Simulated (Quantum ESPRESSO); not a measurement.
**ZnS under biaxial strain, [111] free**

How do the gap, the valleys and the masses of ZnS change in a film strained to its substrate, grown along [111]? The cell was relaxed beforehand at this level; its volume lies 2.0 % over that of the starting entry.

Method: DFT PBE, scalar-relativistic, plane waves, GBRV ultrasoft pseudopotentials, in Quantum ESPRESSO 7.5.

The database entry behind the starting cell differs from later determinations by our own check (about 0.1 % short), so it need not match the best structure at ambient conditions.

## (1) The structure

Symmetry: F-43m, No. 216, cubic system. The conventional cell has a = 5.439 Å, b = 5.439 Å, c = 5.439 Å, α = 90.00°, β = 90.00°, γ = 90.00°. Nearest to Zn lie 4 S at 2.36 Å. Nearest to S lie 4 Zn at 2.36 Å. Farther neighbours and most contacts between anions are not listed.

## (2) Ground state

The ground state of the cell from which the strained cells are made.

scf.in reads:

```
 &control
    calculation='scf',
    prefix='x',
    outdir='./tmp',
    pseudo_dir='./pseudo',
    tprnfor=.true.,
    tstress=.true.,
 /
 &system
    ibrav=0,
    nat=2,
    ntyp=2,
    ecutwfc=45.0,
    ecutrho=270.0,
    occupations='fixed',
    nbnd=15,
 /
 &electrons
    conv_thr=1.0d-12,
    mixing_beta=0.7,
    electron_maxstep=100,
 /
ATOMIC_SPECIES
 Zn     65.3800  Zn.upf
 S      32.0600  S.upf
CELL_PARAMETERS angstrom
     0.000000000    2.719595411    2.719595411
     2.719595411    0.000000000    2.719595411
     2.719595411    2.719595411    0.000000000
ATOMIC_POSITIONS crystal
 Zn     0.750000000   0.750000000   0.750000000
 S      0.000000000   0.000000000   0.000000000
K_POINTS automatic
 8 8 8 0 0 0
```

Started as:

```bash
$ OMP_NUM_THREADS=1 mpirun -n 4 pw.x -nk 4 -in scf.in > scf.out
```

Output:

```text
Program PWSCF v.7.5

     This program is part of the open-source Quantum ESPRESSO suite
     for quantum simulation of materials; please cite
         "P. Giannozzi et al., J. Phys.:Condens. Matter 21 395502 (2009);
         "P. Giannozzi et al., J. Phys.:Condens. Matter 29 465901 (2017);
         "P. Giannozzi et al., J. Chem. Phys. 152 154105 (2020);
     in publications or presentations arising from this work. More details at

     Message from routine setup:
[...]
Total force =     0.000000     Total SCF correction =     0.000000

     Computing stress (Cartesian axis) and pressure

          total   stress  (Ry/bohr**3)                   (kbar)     P=       -0.34
  -0.00000230   0.00000000   0.00000000           -0.34        0.00        0.00
   0.00000000  -0.00000230   0.00000000            0.00       -0.34        0.00
   0.00000000  -0.00000000  -0.00000230            0.00       -0.00       -0.34

     Writing all to output data dir ./tmp/x.save/ :
     XML data file, charge density, pseudopotentials, collected wavefunctions

   JOB DONE.
[key lines of the parts left out:]
!    total energy              =    -485.77105071 Ry
convergence has been achieved in  12 iterations
```

Elapsed: 4.6 s, on 4 MPI ranks of Arm Neoverse V2, shared host; peak memory 0.08 GiB.

This step gave:

* free energy: -6609.2518 eV
* energy per atom: -3304.6259 eV
* volume per atom: 20.11 Å³
* pressure: -0.034 GPa
* gap on the ground-state mesh: 2.021 eV

At this level the gap is 2.02 eV on the k-mesh of the self-consistent run, which can miss the band edges.

## (3) Cell, strain +0 %

The unstrained member of the series.

relax.in reads:

```
 &control
    calculation='relax',
    prefix='x',
    outdir='./tmp',
    pseudo_dir='./pseudo',
    tprnfor=.true.,
    tstress=.true.,
    forc_conv_thr=1.5d-04,
    etot_conv_thr=1.0d-06,
    nstep=40,
 /
 &system
    ibrav=0,
    nat=2,
    ntyp=2,
    ecutwfc=45.0,
    ecutrho=270.0,
    occupations='smearing',
    smearing='gaussian',
    degauss=0.001,
 /
 &electrons
    conv_thr=1.0d-10,
    mixing_beta=0.7,
    electron_maxstep=100,
 /
 &ions
 /
ATOMIC_SPECIES
 Zn     65.3800  Zn.upf
 S      32.0600  S.upf
CELL_PARAMETERS angstrom
    -0.000326351    2.719269060    2.719269060
     2.719269060   -0.000326351    2.719269060
     2.719269060    2.719269060   -0.000326351
ATOMIC_POSITIONS crystal
 Zn     0.750000000   0.750000000   0.750000000
 S      0.000000000   0.000000000   0.000000000
K_POINTS automatic
 8 8 8 0 0 0
```

Started as:

```bash
$ OMP_NUM_THREADS=1 mpirun -n 4 pw.x -nk 4 -in relax.in > relax.out
```

Output:

```text
[banner, memory and clock lines left out]
Program PWSCF v.7.5

     Message from routine setup:
     using ibrav=0 with symmetry is DISCOURAGED, use correct ibrav instead

     G-vector sticks info

     bravais-lattice index     =            0
     lattice parameter (alat)  =       7.2672  a.u.
     unit-cell volume          =     271.4322 (a.u.)^3
     number of atoms/cell      =            2
     number of atomic types    =            2
[...]
Gradient error          =      2.4E-05 Ry/Bohr

     bfgs converged in   1 scf cycles and   0 bfgs steps
     (criteria: energy <  1.0E-06 Ry, force <  1.5E-04 Ry/Bohr)

     End of BFGS Geometry Optimization

     Final energy             =    -485.7710485677 Ry
Begin final coordinates

ATOMIC_POSITIONS (crystal)
Zn               0.7500000000        0.7500000000        0.7500000000
S                0.0000000000        0.0000000000        0.0000000000
End final coordinates

     XML data file, charge density, pseudopotentials, collected wavefunctions
[key lines of the parts left out:]
!    total energy              =    -485.77104857 Ry
the Fermi energy is     7.7336 ev
convergence has been achieved in   9 iterations
```

Elapsed: 6.6 s, on 4 MPI ranks; peak memory 0.08 GiB; 26 s of CPU time.

No atom moved by 0.005 Å in the relaxation.

The pressure is -0.03 GPa.

## (4) Band edges, strain +0 %

Central differences along 13 directions give the curvature at each extremum. Two step lengths are used, which the caption names.

bands.in reads:

```
 &control
  verbosity = 'high'
    calculation='bands',
    prefix='x',
    outdir='./tmp',
    pseudo_dir='./pseudo',
 /
 &system
  nbnd = 21
    ibrav=0,
    nat=2,
    ntyp=2,
    ecutwfc=45.0,
    ecutrho=270.0,
    occupations='smearing',
    smearing='gaussian',
    degauss=0.001,
 /
 &electrons
  diago_full_acc = .true.
  diago_thr_init = 1.0d-9
    conv_thr=1.0d-10,
    mixing_beta=0.7,
    electron_maxstep=100,
 /
 ATOMIC_SPECIES
 Zn     65.3800  Zn.upf
 S      32.0600  S.upf
CELL_PARAMETERS angstrom
    -0.000326351    2.719269060    2.719269060
     2.719269060   -0.000326351    2.719269060
     2.719269060    2.719269060   -0.000326351
ATOMIC_POSITIONS crystal
 Zn     0.750000000   0.750000000   0.750000000
 S      0.000000000   0.000000000   0.000000000
K_POINTS crystal
 106
   0.000000000  0.000000000  0.000000000 1
  -0.000000416  0.003462281  0.003462281 1
   0.003462281 -0.000000416  0.003462281 1
   0.003462281  0.003462281 -0.000000416 1
   0.002447908  0.002447908  0.004896405 1
  -0.002448496  0.002448496  0.000000000 1
   0.002447908  0.004896405  0.002447908 1
  -0.002448496  0.000000000  0.002448496 1
      [... 98 more points cut here ...]
```

Started as:

```bash
$ OMP_NUM_THREADS=1 mpirun -n 4 pw.x -nk 4 -in bands.in > bands.out
```

Output:

```text
[banner, memory and clock lines left out]
Program PWSCF v.7.5

     Atomic positions and unit cell read from directory:
     ./tmp/x.save/

     Message from routine setup:
     using ibrav=0 with symmetry is DISCOURAGED, use correct ibrav instead

     G-vector sticks info

     bravais-lattice index     =            0
     lattice parameter (alat)  =       7.2672  a.u.
     unit-cell volume          =     271.4322 (a.u.)^3
     number of atoms/cell      =            2
     number of atomic types    =            2
     number of electrons       =        26.00
[...]
12.8678  18.0884  18.0905  18.2507  20.9663

          k =-0.0000 0.0049-0.0000 (  1411 PWs)   bands (ev):

[...]
12.8678  18.0884  18.0905  18.2507  20.9663

          k =-0.0000-0.0000 0.0049 (  1411 PWs)   bands (ev):

[...]
12.8678  18.0884  18.0905  18.2507  20.9664

     [... levels at further points cut ...]
          k = 0.0106-0.0106-0.0106 (  1405 PWs)   bands (ev):

  -118.3488 -72.5181 -72.5181 -72.5180  -6.5282   0.2230   0.2232   0.2233
     0.7005   0.7005   6.4594   6.4808   6.4814   8.5248  12.8618  12.8691
    12.8714  18.0776  18.0776  18.2651  20.9476

     XML data file, pseudopotentials, collected wavefunctions
```

Wall time 6.4 s (4 MPI ranks); peak memory 0.08 GiB.

Principal masses from central differences at 0.008 and 0.03 1/Å; none where several bands meet, where no mass tensor could be fitted or where the gap at the point is too small for a parabola; 0.04 and 0.08 1/Å away from Γ, extrapolated to zero step, since the plane-wave count jumps with k. Band extrema:

| band | point | k1 | k2 | k3 | valleys in the zone | degeneracy | E - E_VBM (eV) | direct gap there (eV) | m1 (m_e) | m2 (m_e) | m3 (m_e) | DOS mass of one valley (m_e) | conductivity mass (m_e) | non-parabolicity (1/eV) |
| --- | --- | --- | --- | --- | --- | --- | --- | --- | --- | --- | --- | --- | --- | --- |
| conduction | Γ | 0 | 0 | 0 | 1 | 1 | 2.021 | 2.021 | 0.167 | 0.167 | 0.167 | 0.167 | 0.167 | - |
| valence | Γ | 0 | 0 | 0 | 1 | 3 | 0 | 2.021 | - | - | - | - | - | - |

The gap is 2.021 eV. Spin–orbit coupling, left out, would remix the top valence bands.

## (5) Cell, strain -0.5 %

The strain in the plane is imposed. The free axis is adjusted in a few runs until its stress vanishes, with the ions relaxed where symmetry leaves them free; the last run is shown.

The cell differs from the one that the last finished run ended in (α 60.0 → 59.7°, β 60.0 → 59.7°, γ 60.0 → 59.7°; other edges change by under 0.2 %).

relax.in, as its differences from that of step 3:

```diff
@@ -32,5 +32,5 @@
 CELL_PARAMETERS angstrom
-    -0.000326351    2.719269060    2.719269060
-     2.719269060   -0.000326351    2.719269060
-     2.719269060    2.719269060   -0.000326351
+     0.014190245    2.720187678    2.720187678
+     2.720187678    0.014190245    2.720187678
+     2.720187678    2.720187678    0.014190245
 ATOMIC_POSITIONS crystal
```

Started as:

```bash
$ OMP_NUM_THREADS=1 mpirun -n 4 pw.x -nk 4 -in relax.in > relax.out
```

Output:

```text
[banner, memory and clock lines left out]
Program PWSCF v.7.5

     Message from routine setup:
     using ibrav=0 with symmetry is DISCOURAGED, use correct ibrav instead

     G-vector sticks info

     bravais-lattice index     =            0
     lattice parameter (alat)  =       7.2697  a.u.
     unit-cell volume          =     269.5327 (a.u.)^3
     number of atoms/cell      =            2
     number of atomic types    =            2
[...]
bfgs converged in   5 scf cycles and   4 bfgs steps
     (criteria: energy <  1.0E-06 Ry, force <  1.5E-04 Ry/Bohr)

     End of BFGS Geometry Optimization

     Final energy             =    -485.7709406856 Ry

     File ./tmp/x.bfgs deleted, as requested
Begin final coordinates

ATOMIC_POSITIONS (crystal)
Zn               0.7504542168        0.7504542168        0.7504542168
S               -0.0004542168       -0.0004542168       -0.0004542168
End final coordinates

     XML data file, charge density, pseudopotentials, collected wavefunctions
[key lines of the parts left out:]
!    total energy              =    -485.77094069 Ry
the Fermi energy is     7.8749 ev
convergence has been achieved in   6 iterations
```

Wall time 22 s (4 MPI ranks); peak memory 0.11 GiB.

Hardly anything moved in the relaxation; the energy changed by under 0.2 meV an atom.

With a free strain of +0.28 %, built into this cell, the stress on the free axis is gone.

## (6) Band edges, strain -0.5 %

bands.in reads:

```
 &control
  verbosity = 'high'
    calculation='bands',
    prefix='x',
    outdir='./tmp',
    pseudo_dir='./pseudo',
 /
 &system
  nbnd = 21
    ibrav=0,
    nat=2,
    ntyp=2,
    ecutwfc=45.0,
    ecutrho=270.0,
    occupations='smearing',
    smearing='gaussian',
    degauss=0.001,
 /
 &electrons
  diago_full_acc = .true.
  diago_thr_init = 1.0d-9
    conv_thr=1.0d-10,
    mixing_beta=0.7,
    electron_maxstep=100,
 /
 ATOMIC_SPECIES
 Zn     65.3800  Zn.upf
 S      32.0600  S.upf
CELL_PARAMETERS angstrom
     0.014190245    2.720187678    2.720187678
     2.720187678    0.014190245    2.720187678
     2.720187678    2.720187678    0.014190245
ATOMIC_POSITIONS crystal
 Zn     0.750454217   0.750454217   0.750454217
 S     -0.000454217  -0.000454217  -0.000454217
K_POINTS crystal
 106
   0.000000000  0.000000000  0.000000000 1
   0.000018068  0.003463451  0.003463451 1
   0.003463451  0.000018068  0.003463451 1
   0.003463451  0.003463451  0.000018068 1
   0.002461805  0.002461805  0.004898059 1
  -0.002436254  0.002436254  0.000000000 1
   0.002461805  0.004898059  0.002461805 1
  -0.002436254  0.000000000  0.002436254 1
      [... 98 more points cut here ...]
```

Started as:

```bash
$ OMP_NUM_THREADS=1 mpirun -n 4 pw.x -nk 4 -in bands.in > bands.out
```

Output:

```text
[banner, memory and clock lines left out]
Program PWSCF v.7.5

     Atomic positions and unit cell read from directory:
     ./tmp/x.save/

     Message from routine setup:
     using ibrav=0 with symmetry is DISCOURAGED, use correct ibrav instead

     G-vector sticks info

     bravais-lattice index     =            0
     lattice parameter (alat)  =       7.2697  a.u.
     unit-cell volume          =     269.5327 (a.u.)^3
     number of atoms/cell      =            2
     number of atomic types    =            2
     number of electrons       =        26.00
[...]
12.9919  18.1922  18.1943  18.3868  21.0693

          k = 0.0000 0.0049 0.0000 (  1379 PWs)   bands (ev):

[...]
12.9919  18.1922  18.1943  18.3868  21.0693

          k = 0.0000 0.0000 0.0049 (  1379 PWs)   bands (ev):

[...]
12.9919  18.1922  18.1943  18.3868  21.0693

     [... levels at further points cut ...]
          k = 0.0106-0.0106-0.0106 (  1383 PWs)   bands (ev):

  -118.2691 -72.4383 -72.4383 -72.4381  -6.4798   0.2901   0.2947   0.2950
     0.7788   0.7788   6.5458   6.5737   6.5909   8.6497  12.8958  12.9886
    12.9954  18.1810  18.1815  18.4012  21.0709

     XML data file, pseudopotentials, collected wavefunctions
```

It took 6.2 s on 4 MPI ranks; peak memory 0.11 GiB.

Principal masses from central differences at 0.008 and 0.03 1/Å; none where several bands meet, where no mass tensor could be fitted or where the gap at the point is too small for a parabola; 0.04 and 0.08 1/Å away from Γ, extrapolated to zero step, since the plane-wave count jumps with k. Band extrema:

| band | point | k1 | k2 | k3 | valleys in the zone | degeneracy | E - E_VBM (eV) | direct gap there (eV) | m1 (m_e) | m2 (m_e) | m3 (m_e) | DOS mass of one valley (m_e) | conductivity mass (m_e) | non-parabolicity (1/eV) |
| --- | --- | --- | --- | --- | --- | --- | --- | --- | --- | --- | --- | --- | --- | --- |
| conduction | Γ | 0 | 0 | 0 | 1 | 1 | 2.037 | 2.037 | 0.165 | 0.171 | 0.171 | 0.169 | 0.169 | - |
| valence | Γ | 0 | 0 | 0 | 1 | 2 | 0 | 2.037 | - | - | - | - | - | - |

The gap is 2.037 eV, +16 meV against the first member of the series.

## (7) Cell, strain +0.5 %

The cell differs from the one that the last finished run ended in (α 59.7 → 60.4°, β 59.7 → 60.4°, γ 59.7 → 60.4°; other edges change by under 0.2 %).

relax.in, as its differences from that of step 5:

```diff
@@ -32,5 +32,5 @@
 CELL_PARAMETERS angstrom
-     0.014190245    2.720187678    2.720187678
-     2.720187678    0.014190245    2.720187678
-     2.720187678    2.720187678    0.014190245
+    -0.014794599    2.718398789    2.718398789
+     2.718398789   -0.014794599    2.718398789
+     2.718398789    2.718398789   -0.014794599
 ATOMIC_POSITIONS crystal
```

Started as:

```bash
$ OMP_NUM_THREADS=1 mpirun -n 4 pw.x -nk 4 -in relax.in > relax.out
```

Output:

```text
[banner, memory and clock lines left out]
Program PWSCF v.7.5

     Message from routine setup:
     using ibrav=0 with symmetry is DISCOURAGED, use correct ibrav instead

     G-vector sticks info

     bravais-lattice index     =            0
     lattice parameter (alat)  =       7.2649  a.u.
     unit-cell volume          =     273.3362 (a.u.)^3
     number of atoms/cell      =            2
     number of atomic types    =            2
[...]
bfgs converged in   5 scf cycles and   4 bfgs steps
     (criteria: energy <  1.0E-06 Ry, force <  1.5E-04 Ry/Bohr)

     End of BFGS Geometry Optimization

     Final energy             =    -485.7710134579 Ry

     File ./tmp/x.bfgs deleted, as requested
Begin final coordinates

ATOMIC_POSITIONS (crystal)
Zn               0.7495421050        0.7495421050        0.7495421050
S                0.0004578950        0.0004578950        0.0004578950
End final coordinates

     XML data file, charge density, pseudopotentials, collected wavefunctions
[key lines of the parts left out:]
!    total energy              =    -485.77101346 Ry
the Fermi energy is     7.5957 ev
convergence has been achieved in   6 iterations
```

Wall time 22 s (4 MPI ranks); peak memory 0.13 GiB; 86 s of CPU time.

No atom moved by 0.005 Å in the relaxation.

With a free strain of -0.32 %, built into this cell, the stress on the free axis is gone.

## (8) Band edges, strain +0.5 %

bands.in reads:

```
 &control
  verbosity = 'high'
    calculation='bands',
    prefix='x',
    outdir='./tmp',
    pseudo_dir='./pseudo',
 /
 &system
  nbnd = 21
    ibrav=0,
    nat=2,
    ntyp=2,
    ecutwfc=45.0,
    ecutrho=270.0,
    occupations='smearing',
    smearing='gaussian',
    degauss=0.001,
 /
 &electrons
  diago_full_acc = .true.
  diago_thr_init = 1.0d-9
    conv_thr=1.0d-10,
    mixing_beta=0.7,
    electron_maxstep=100,
 /
 ATOMIC_SPECIES
 Zn     65.3800  Zn.upf
 S      32.0600  S.upf
CELL_PARAMETERS angstrom
    -0.014794599    2.718398789    2.718398789
     2.718398789   -0.014794599    2.718398789
     2.718398789    2.718398789   -0.014794599
ATOMIC_POSITIONS crystal
 Zn     0.749542105   0.749542105   0.749542105
 S      0.000457895   0.000457895   0.000457895
K_POINTS crystal
 106
   0.000000000  0.000000000  0.000000000 1
  -0.000018837  0.003461173  0.003461173 1
   0.003461173 -0.000018837  0.003461173 1
   0.003461173  0.003461173 -0.000018837 1
   0.002434099  0.002434099  0.004894838 1
  -0.002460739  0.002460739  0.000000000 1
   0.002434099  0.004894838  0.002434099 1
  -0.002460739  0.000000000  0.002460739 1
      [... 98 more points cut here ...]
```

Started as:

```bash
$ OMP_NUM_THREADS=1 mpirun -n 4 pw.x -nk 4 -in bands.in > bands.out
```

Output:

```text
[banner, memory and clock lines left out]
Program PWSCF v.7.5

     Atomic positions and unit cell read from directory:
     ./tmp/x.save/

     Message from routine setup:
     using ibrav=0 with symmetry is DISCOURAGED, use correct ibrav instead

     G-vector sticks info

     bravais-lattice index     =            0
     lattice parameter (alat)  =       7.2649  a.u.
     unit-cell volume          =     273.3362 (a.u.)^3
     number of atoms/cell      =            2
     number of atomic types    =            2
     number of electrons       =        26.00
[...]
12.8461  17.9865  17.9886  18.1171  20.8390

          k = 0.0000 0.0049 0.0000 (  1411 PWs)   bands (ev):

[...]
12.8461  17.9865  17.9886  18.1171  20.8391

          k = 0.0000 0.0000 0.0049 (  1411 PWs)   bands (ev):

[...]
12.8461  17.9865  17.9886  18.1171  20.8393

     [... levels at further points cut ...]
          k = 0.0106-0.0106-0.0106 (  1407 PWs)   bands (ev):

  -118.4277 -72.5972 -72.5970 -72.5970  -6.5758   0.1522   0.1525   0.1568
     0.6229   0.6229   6.3526   6.3727   6.4110   8.3991  12.7389  12.7454
    12.8490  17.9756  17.9760  18.1314  20.8223

     XML data file, pseudopotentials, collected wavefunctions
```

It took 6.4 s on 4 MPI ranks; peak memory 0.13 GiB; 25 s of CPU time.

Principal masses from central differences at 0.008 and 0.03 1/Å; none where several bands meet, where no mass tensor could be fitted or where the gap at the point is too small for a parabola; 0.04 and 0.08 1/Å away from Γ, extrapolated to zero step, since the plane-wave count jumps with k; none for the valence maximum, since another band lies close below it and the curvature changes within a few kT or between the two step lengths. Band extrema:

| band | point | k1 | k2 | k3 | valleys in the zone | degeneracy | E - E_VBM (eV) | direct gap there (eV) | m1 (m_e) | m2 (m_e) | m3 (m_e) | DOS mass of one valley (m_e) | conductivity mass (m_e) | non-parabolicity (1/eV) |
| --- | --- | --- | --- | --- | --- | --- | --- | --- | --- | --- | --- | --- | --- | --- |
| conduction | Γ | 0 | 0 | 0 | 1 | 1 | 1.964 | 1.964 | 0.164 | 0.164 | 0.169 | 0.166 | 0.166 | - |
| valence | Γ | 0 | 0 | 0 | 1 | 1 | 0 | 1.964 | - | - | - | - | - | - |

The gap is 1.964 eV, -57 meV against the first member of the series.

(Continued in part 2 of 3.)

[Launcher and loader lines and one remark on files are left out of these logs.]

[Logs are printed without paths, hosts, clocks, repeated set-up lines and the standing remarks that a program may print on its own settings, such as how far it seeks lower states.]

[Hosts, paths, dates, database ids (printed as entryN), source tags and the programs' standing remarks are cut or masked in the printed files.]
